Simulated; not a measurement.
# GaSb (F-43m): free strain along [001] against strain, fitted and tested on a withheld row

The database entry behind the starting cell differs from later determinations by our own check (about 0.4 % long), so it need not match the best structure at ambient conditions.

System: GaSb (F-43m), 1 Ga and 1 Sb in the cell. From the study “GaSb (F-43m): modes against biaxial strain in the (001) plane”.

Method: DFT PBEsol, scalar-relativistic, plane waves, PAW; PAW set soft_1. Settings shared by all rows: cutoff 420 eV, 12×12×12 k-mesh, Gaussian occupations. Spin-orbit coupling is left out, which can matter for the heavy elements here. The PAW files were made for PBE; the program adapts parts of them to the functional of the run, but their partial waves stay those of PBE, an approximation that was not tested in this session. Only the zone centre was solved, so an instability at another wavevector cannot show here. The k mesh is shifted off Γ, so the gap on the mesh misses a band edge that lies there. The shift also lowers the symmetry that the program can use, which splits degenerate modes slightly; labels are left out.

Stress is positive in compression; energies are extrapolated to zero smearing, and E0 is that at rest; the edges not held and the atoms are relaxed in each cell; all runs use 12×12×12 k points and Gaussian smearing of 0.015 eV.

Results; the value marked ? is withheld:

| strain (%) | free strain along [001] (%) |
| --- | --- |
| -4 | 3.582 |
| -3 | ? |
| -2 | 1.803 |
| -1 | 0.907 |
| 0 | 0.000 |
| 1 | -0.915 |
| 2 | -1.847 |
| 3 | -2.797 |
| 4 | -3.768 |

**Question.** What free strain along [001] should the row at strain = -3 % hold? Fit a suitable law to the other rows.

**Law.** A free edge answers a strain in proportion at first, so a cubic holds the ratio and its change. In symbols, y = c0 + c1 x + c2 x² + c3 x³, both in %, with free strain along [001] in %.

**Fit.** Least squares on 8 rows gives c0 = 0.0013475, c1 = -0.91043, c2 = -0.0058911 and c3 = -5.1967e-4.

| strain (%) | computed | fit | computed − fit |
| --- | --- | --- | --- |
| -4 | 3.582 | 3.5821 | -0.0001 |
| -2 | 1.803 | 1.8028 | 0.0002 |
| -1 | 0.907 | 0.9064 | 0.0006 |
| 0 | 0.000 | 0.0013 | -0.0013 |
| 1 | -0.915 | -0.9155 | 0.0005 |
| 2 | -1.847 | -1.8472 | 0.0002 |
| 3 | -2.797 | -2.7970 | 0.0000 |
| 4 | -3.768 | -3.7679 | -0.0001 |

At zero strain the ratio is −c1 = 0.91, which for a (001) plane of a cubic crystal is 2 C12/C11.

**Prediction.** At strain = -3 % the law predicts 2.6936 %. The computed value is 2.694 %, within one unit of its last digit of the prediction. The row lies between fitted rows, so this is an interpolation. The miss is of the size of the rounding of the printed values.

Measured cost of this study's runs, whether or not they are used above (PBEsol, GaSb, 2 atoms, k-mesh 12×12×12, cutoff 420 eV), all on 4 threads of Intel Xeon Platinum 8581C at 2.10GHz (Emerald Rapids), shared host:

| run | runs | wall time |
| --- | --- | --- |
| cell relaxation | 10 | 5.8 to 30 s each |
| DFPT phonons | 9 | 23 to 67 s each |

[Hosts, paths, dates, database ids (printed as entryN), source tags and the programs' standing remarks are cut or masked in the printed files.]
